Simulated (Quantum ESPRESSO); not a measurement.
# GaP (F-43m): converging a phonon run, part 2 of 2

Aim: how the phonons of GaP (F-43m) move with one setting, and at what cost.

Quantum ESPRESSO 7.5; DFT LDA, scalar-relativistic, plane waves, PseudoDojo norm-conserving pseudopotentials.

So far. Step 32 (Linear response at Γ, k mesh 16×16×16): The highest optical mode without the LO-TO term lies at 365.2 cm⁻¹, +0.0 from the run before. Step 33 (The series together: k divisions): The optical modes lie up to 16.4 cm⁻¹ from the reference run of the series, and 0.00 cm⁻¹ in the run next to it. These are the frequencies of ph.x before the sum rule. The relaxed cell has a = 5.387 Å (conventional setting).

## (35) Zone-centre response, ecutrho 320 Ry

The density cutoff sets the real-space grid. Four times the wave cutoff is exact for the density of norm-conserving files; finer grids help exchange and correlation, core corrections and augmentation charges.

It starts from a fresh copy of the ground state of step 34.

Input file ph.in:

```
phonons
&inputph
   prefix = 'x'
   outdir = './tmp'
   fildyn = 's.dyn'
   tr2_ph = 1.0d-18
   epsil = .true.
/
0.000000000000 0.000000000000 0.000000000000
```

On the command line:

```console
$ OMP_NUM_THREADS=1 mpirun -n 8 ph.x -nk 8 -in ph.in > ph.out
```

Wall time 3.4 min (8 MPI ranks of Intel Xeon at 2.70GHz, shared host).

The run was cut off at its time limit.

## (36) Self-consistent run for the response, ecutrho 480 Ry

Input file scf.in:

```
&control
   calculation = 'scf'
   prefix = 'x'
   outdir = './tmp'
   pseudo_dir = './pseudo'
   tprnfor = .true.
   tstress = .true.
/
&system
   ibrav = 2
   celldm(1) = 10.18058646
   nat = 2
   ntyp = 2
   ecutwfc = 80.0
   ecutrho = 480.0
   occupations = 'fixed'
   nbnd = 11
/
&electrons
   conv_thr = 1.0d-12
   mixing_beta = 0.7
   electron_maxstep = 100
/
ATOMIC_SPECIES
 Ga     69.7230  Ga.upf
 P      30.9738  P.upf
ATOMIC_POSITIONS crystal
 Ga     0.000000000   0.000000000   0.000000000
 P      0.250000000   0.250000000   0.250000000
K_POINTS automatic
 12 12 12 0 0 0
```

On the command line:

```console
$ OMP_NUM_THREADS=1 mpirun -n 8 pw.x -nk 8 -in scf.in > scf.out
```

The job ended after 12 s (8 MPI ranks; 95 s of CPU time).

## (37) Zone-centre response, ecutrho 480 Ry

It starts from a fresh copy of the ground state of step 36.

ph.in is that of step 35.

On the command line:

```console
$ OMP_NUM_THREADS=1 mpirun -n 8 ph.x -nk 8 -in ph.in > ph.out
```

It took 3.9 min on 8 MPI ranks.

The run was cut off at its time limit.

## (38) Ground state, ecutrho 640 Ry

scf.in: that of step 36 with these lines changed.

```diff
@@ -14,3 +14,3 @@
    ecutwfc = 80.0
-   ecutrho = 480.0
+   ecutrho = 640.0
    occupations = 'fixed'
```

On the command line:

```console
$ OMP_NUM_THREADS=1 mpirun -n 8 pw.x -nk 8 -in scf.in > scf.out
```

It took 11 s on 8 MPI ranks; 86 s of CPU time.

## (39) Zone-centre response, ecutrho 640 Ry

It starts from a fresh copy of the ground state of step 38.

ph.in is that of step 37.

On the command line:

```console
$ OMP_NUM_THREADS=1 mpirun -n 8 ph.x -nk 8 -in ph.in > ph.out
```

Run time: 3.9 min. Hardware: 8 MPI ranks; 31 min of CPU time.

The highest optical mode without the LO-TO term lies at 365.2 cm⁻¹.

## (40) Ground state, ecutrho 800 Ry

scf.in: that of step 38 with these lines changed.

```diff
@@ -14,3 +14,3 @@
    ecutwfc = 80.0
-   ecutrho = 640.0
+   ecutrho = 800.0
    occupations = 'fixed'
```

On the command line:

```console
$ OMP_NUM_THREADS=1 mpirun -n 8 pw.x -nk 8 -in scf.in > scf.out
```

Wall time 13 s (8 MPI ranks); 1.7 min of CPU time.

## (41) Linear response at Γ, ecutrho 800 Ry

It starts from a fresh copy of the ground state of step 40.

ph.in is that of step 39.

On the command line:

```console
$ OMP_NUM_THREADS=1 mpirun -n 8 ph.x -nk 8 -in ph.in > ph.out
```

It took 4.4 min on 8 MPI ranks.

The highest optical mode without the LO-TO term lies at 365.2 cm⁻¹, +0.0 from the run before.

## (42) Self-consistent run for the response, ecutrho 960 Ry

scf.in: that of step 40 with these lines changed.

```diff
@@ -14,3 +14,3 @@
    ecutwfc = 80.0
-   ecutrho = 800.0
+   ecutrho = 960.0
    occupations = 'fixed'
```

On the command line:

```console
$ OMP_NUM_THREADS=1 mpirun -n 8 pw.x -nk 8 -in scf.in > scf.out
```

It took 19 s on 8 MPI ranks; 2.5 min of CPU time.

## (43) Zone-centre response, ecutrho 960 Ry

It starts from a fresh copy of the ground state of step 42.

ph.in is that of step 41.

On the command line:

```console
$ OMP_NUM_THREADS=1 mpirun -n 8 ph.x -nk 8 -in ph.in > ph.out
```

Wall time 5 min (8 MPI ranks).

The highest optical mode without the LO-TO term lies at 365.2 cm⁻¹, +0.0 from the run before.

## (44) The series together: ecutrho/ecutwfc

No sum rule. Series, by row:

```
ecutrho/ecutwfc  mode 1 (cm⁻¹)  mode 2 (cm⁻¹)  mode 3 (cm⁻¹)  mode 4 (cm⁻¹)  mode 5 (cm⁻¹)  mode 6 (cm⁻¹)  mean ε∞  pressure (GPa)  CPU time (s)
              8           -2.3           -2.3           -2.3          365.2          365.2          365.2    10.79           -0.02          1945
             10          -1.43          -1.43          -1.43          365.2          365.2          365.2    10.79           -0.02          2176
             12          -1.43          -1.43          -1.43          365.2          365.2          365.2    10.79           -0.02          2522
```

Shifts of the modes along the series. The frequency less that of the tightest run, optical mode 1 by ecutrho/ecutwfc:

```csv
ecutrho/ecutwfc,"frequency less that of the tightest run, optical mode 1 (cm⁻¹)"
8.00,-0.01
10.00,0
12.00,0
```

The optical modes lie up to 0.0 cm⁻¹ from the reference run of the series, and 0.00 cm⁻¹ in the run next to it. These are the frequencies of ph.x before the sum rule.

## (45) Ground state, conv_thr 0.0001 Ry

scf.in: that of step 42 with these lines changed.

```diff
@@ -14,3 +14,2 @@
    ecutwfc = 80.0
-   ecutrho = 960.0
    occupations = 'fixed'
@@ -19,3 +18,3 @@
 &electrons
-   conv_thr = 1.0d-12
+   conv_thr = 1.0d-04
    mixing_beta = 0.7
```

On the command line:

```console
$ OMP_NUM_THREADS=1 mpirun -n 8 pw.x -nk 8 -in scf.in > scf.out
```

Wall time 5.6 s (8 MPI ranks).

## (46) Zone-centre response, conv_thr 0.0001 Ry

A loose ground state leaves noise in the wavefunctions that the response inherits.

It starts from a fresh copy of the ground state of step 45.

ph.in is that of step 43.

On the command line:

```console
$ OMP_NUM_THREADS=1 mpirun -n 8 ph.x -nk 8 -in ph.in > ph.out
```

Wall time 2.3 min (8 MPI ranks).

The run was cut off at its time limit.

## (47) Ground state, conv_thr 1e-06 Ry

scf.in: that of step 45 with these lines changed.

```diff
@@ -18,3 +18,3 @@
 &electrons
-   conv_thr = 1.0d-04
+   conv_thr = 1.0d-06
    mixing_beta = 0.7
```

On the command line:

```console
$ OMP_NUM_THREADS=1 mpirun -n 8 pw.x -nk 8 -in scf.in > scf.out
```

It took 8.7 s on 8 MPI ranks.

## (48) Linear response at Γ, conv_thr 1e-06 Ry

It starts from a fresh copy of the ground state of step 47.

ph.in is that of step 46.

On the command line:

```console
$ OMP_NUM_THREADS=1 mpirun -n 8 ph.x -nk 8 -in ph.in > ph.out
```

Elapsed: 2.6 min, on 8 MPI ranks.

The run was cut off at its time limit.

## (49) Ground state, conv_thr 1e-08 Ry

scf.in: that of step 47 with these lines changed.

```diff
@@ -18,3 +18,3 @@
 &electrons
-   conv_thr = 1.0d-06
+   conv_thr = 1.0d-08
    mixing_beta = 0.7
```

On the command line:

```console
$ OMP_NUM_THREADS=1 mpirun -n 8 pw.x -nk 8 -in scf.in > scf.out
```

It took 11 s on 8 MPI ranks.

## (50) Zone-centre response, conv_thr 1e-08 Ry

It starts from a fresh copy of the ground state of step 49.

ph.in is that of step 48.

On the command line:

```console
$ OMP_NUM_THREADS=1 mpirun -n 8 ph.x -nk 8 -in ph.in > ph.out
```

Wall time 3 min (8 MPI ranks).

The run was cut off at its time limit.

## (51) Self-consistent run for the response, conv_thr 1e-10 Ry

scf.in: that of step 49 with these lines changed.

```diff
@@ -18,3 +18,3 @@
 &electrons
-   conv_thr = 1.0d-08
+   conv_thr = 1.0d-10
    mixing_beta = 0.7
```

On the command line:

```console
$ OMP_NUM_THREADS=1 mpirun -n 8 pw.x -nk 8 -in scf.in > scf.out
```

Wall time 9.4 s (8 MPI ranks); 73 s of CPU time.

## (52) Zone-centre response, conv_thr 1e-10 Ry

It starts from a fresh copy of the ground state of step 51.

ph.in is that of step 50.

On the command line:

```console
$ OMP_NUM_THREADS=1 mpirun -n 8 ph.x -nk 8 -in ph.in > ph.out
```

Elapsed: 3.8 min, on 8 MPI ranks.

The run was cut off at its time limit.

## (53) Ground state, conv_thr 1e-12 Ry

scf.in: that of step 51 with these lines changed.

```diff
@@ -18,3 +18,3 @@
 &electrons
-   conv_thr = 1.0d-10
+   conv_thr = 1.0d-12
    mixing_beta = 0.7
```

On the command line:

```console
$ OMP_NUM_THREADS=1 mpirun -n 8 pw.x -nk 8 -in scf.in > scf.out
```

It took 13 s on 8 MPI ranks.

## (54) Linear response at Γ, conv_thr 1e-12 Ry

It starts from a fresh copy of the ground state of step 53.

ph.in is that of step 52.

On the command line:

```console
$ OMP_NUM_THREADS=1 mpirun -n 8 ph.x -nk 8 -in ph.in > ph.out
```

The job ended after 4.7 min (8 MPI ranks; 38 min of CPU time).

The highest optical mode without the LO-TO term lies at 365.2 cm⁻¹; 25 response iterations.

## (55) Zone-centre response, tr2_ph 1e-08

tr2_ph bounds the squared change of the induced potential; errors in the frequencies go with its root.

It starts from a fresh copy of the ground state of step 53.

ph.in: that of step 54 with these lines changed.

```diff
@@ -5,3 +5,3 @@
    fildyn = 's.dyn'
-   tr2_ph = 1.0d-18
+   tr2_ph = 1.0d-08
    epsil = .true.
```

It took 45 s on 8 MPI ranks.

The run was cut off at its time limit.

## (56) Linear response at Γ, tr2_ph 1e-10

It starts from a fresh copy of the ground state of step 53.

ph.in: that of step 55 with these lines changed.

```diff
@@ -5,3 +5,3 @@
    fildyn = 's.dyn'
-   tr2_ph = 1.0d-08
+   tr2_ph = 1.0d-10
    epsil = .true.
```

Elapsed: 46 s, on 8 MPI ranks.

The run was cut off at its time limit.

## (57) Linear response at Γ, tr2_ph 1e-12

It starts from a fresh copy of the ground state of step 53.

ph.in: that of step 56 with these lines changed.

```diff
@@ -5,3 +5,3 @@
    fildyn = 's.dyn'
-   tr2_ph = 1.0d-10
+   tr2_ph = 1.0d-12
    epsil = .true.
```

Wall time 48 s (8 MPI ranks).

The run was cut off at its time limit.

## (58) Linear response at Γ, tr2_ph 1e-14

It starts from a fresh copy of the ground state of step 53.

ph.in: that of step 57 with these lines changed.

```diff
@@ -5,3 +5,3 @@
    fildyn = 's.dyn'
-   tr2_ph = 1.0d-12
+   tr2_ph = 1.0d-14
    epsil = .true.
```

Run time: 51 s. Hardware: 8 MPI ranks.

The run was cut off at its time limit.

## (59) Zone-centre response, tr2_ph 1e-16

It starts from a fresh copy of the ground state of step 53.

ph.in: that of step 58 with these lines changed.

```diff
@@ -5,3 +5,3 @@
    fildyn = 's.dyn'
-   tr2_ph = 1.0d-14
+   tr2_ph = 1.0d-16
    epsil = .true.
```

Run time: 54 s. Hardware: 8 MPI ranks.

The run was cut off at its time limit.

## (60) Zone-centre response, tr2_ph 1e-18

It starts from a fresh copy of the ground state of step 53.

ph.in: that of step 59 with these lines changed.

```diff
@@ -5,3 +5,3 @@
    fildyn = 's.dyn'
-   tr2_ph = 1.0d-16
+   tr2_ph = 1.0d-18
    epsil = .true.
```

Wall time 59 s (8 MPI ranks).

The run was cut off at its time limit.

## (61) Zone-centre response, tr2_ph 1e-20

It starts from a fresh copy of the ground state of step 53.

ph.in: that of step 60 with these lines changed.

```diff
@@ -5,3 +5,3 @@
    fildyn = 's.dyn'
-   tr2_ph = 1.0d-18
+   tr2_ph = 1.0d-20
    epsil = .true.
```

The job ended after 72 s (8 MPI ranks).

The run was cut off at its time limit.

## (62) What came out

```json
{
  "space group after relaxation": "F-43m",
  "volume per atom": "19.5 Å³",
  "gap on the k-mesh": "1.39 eV",
  "highest optical zone-centre mode (no LO-TO term)": "365.2 cm⁻¹",
  "highest mode moved by the LO-TO term": "395.3 cm⁻¹",
  "mean high-frequency dielectric constant": "10.8",
  "largest Born charge in size (third of the trace)": "2.06 e",
  "mean static dielectric constant": "12.6",
  "imaginary optical modes at the zone centre (no q mesh in this session)": "none",
  "shift between the two tightest values of ecutwfc": "0.020 cm⁻¹",
  "shift between the two tightest values of k divisions": "0 cm⁻¹",
  "shift between the two tightest values of ecutrho/ecutwfc": "0 cm⁻¹"
}
```

In words: The step to the tightest ecutrho/ecutwfc moves no mode (acoustic ones at Γ apart) by more than 0.05 cm⁻¹, and from ecutrho/ecutwfc 8 on these modes hold within 1 cm⁻¹ of the tightest run. Over the series in ecutrho/ecutwfc the highest listed mode runs from 365.2 to 365.2 cm⁻¹. The step to the tightest k divisions moves no mode (acoustic ones at Γ apart) by more than 0.05 cm⁻¹, and from k divisions 6 on these modes hold within 1 cm⁻¹ of the tightest run. Over the series in k divisions the highest listed mode runs from 365.2 to 381.6 cm⁻¹ and the CPU time spans a factor of 17. The step to the tightest ecutwfc moves no mode (acoustic ones at Γ apart) by more than 0.05 cm⁻¹, and from ecutwfc 52 Ry on these modes hold within 1 cm⁻¹ of the tightest run. Over the series in ecutwfc the highest listed mode runs from 288.6 to 368.1 cm⁻¹ and the CPU time spans a factor of 8.6. At the LDA level the optical modes of GaP (F-43m) at the zone centre (no LO-TO term) lie at 365 cm⁻¹. Along the directions run, the highest mode that the macroscopic field moves lies at 395 cm⁻¹. Lattice motion raises the mean dielectric constant from 10.79 to 12.64. The Born charge of Ga is 2.046 e against a formal charge of +3: moving the atom carries less polarisation than a rigid ion would, as is usual in tetrahedral, largely covalent crystals. The Lyddane-Sachs-Teller relation holds: (ωLO/ωTO)² is 1.17 and ε₀/ε∞ is 1.17. These are harmonic frequencies at zero temperature: anharmonic shifts and linewidths and thermal expansion are left out.

Calculation against experiment:

| quantity | measured | LDA PseudoDojo norm-conserving, Quantum ESPRESSO |
| --- | --- | --- |
| static dielectric constant (mean of the tensor) | 11.147 | 12.64 (+13.4 %) |
| Raman mode, TO at Gamma (cm⁻¹) | 367.3 | 365 (-0.6 %) |
| infrared mode, TO at Gamma (cm⁻¹) | 366.3 | 365 (-0.3 %) |

Measured values from arxiv:2105.06662 (2021).

**Verdict.** The static dielectric constant is off by +13.4 %: fair agreement. The Raman mode is off by -0.6 %: good agreement. The infrared mode is off by -0.3 %: good agreement. The grades are ours: good and fair within 10 and 25 % for the static dielectric constant, 3 and 7 % for the Raman mode and 3 and 7 % for the infrared mode. For static dielectric constant, Raman mode and infrared mode the calculation has a static lattice, without zero-point motion or thermal expansion (measured at up to 300 K).

[Host names and launcher messages were left out of these logs when they were recorded.]

[Logs are printed without paths, hosts, clocks, repeated set-up lines and the standing remarks that a program may print on its own settings, such as how far it seeks lower states.]

[Hosts, paths, dates, database ids (printed as entryN), source tags and the programs' standing remarks are cut or masked in the printed files.]
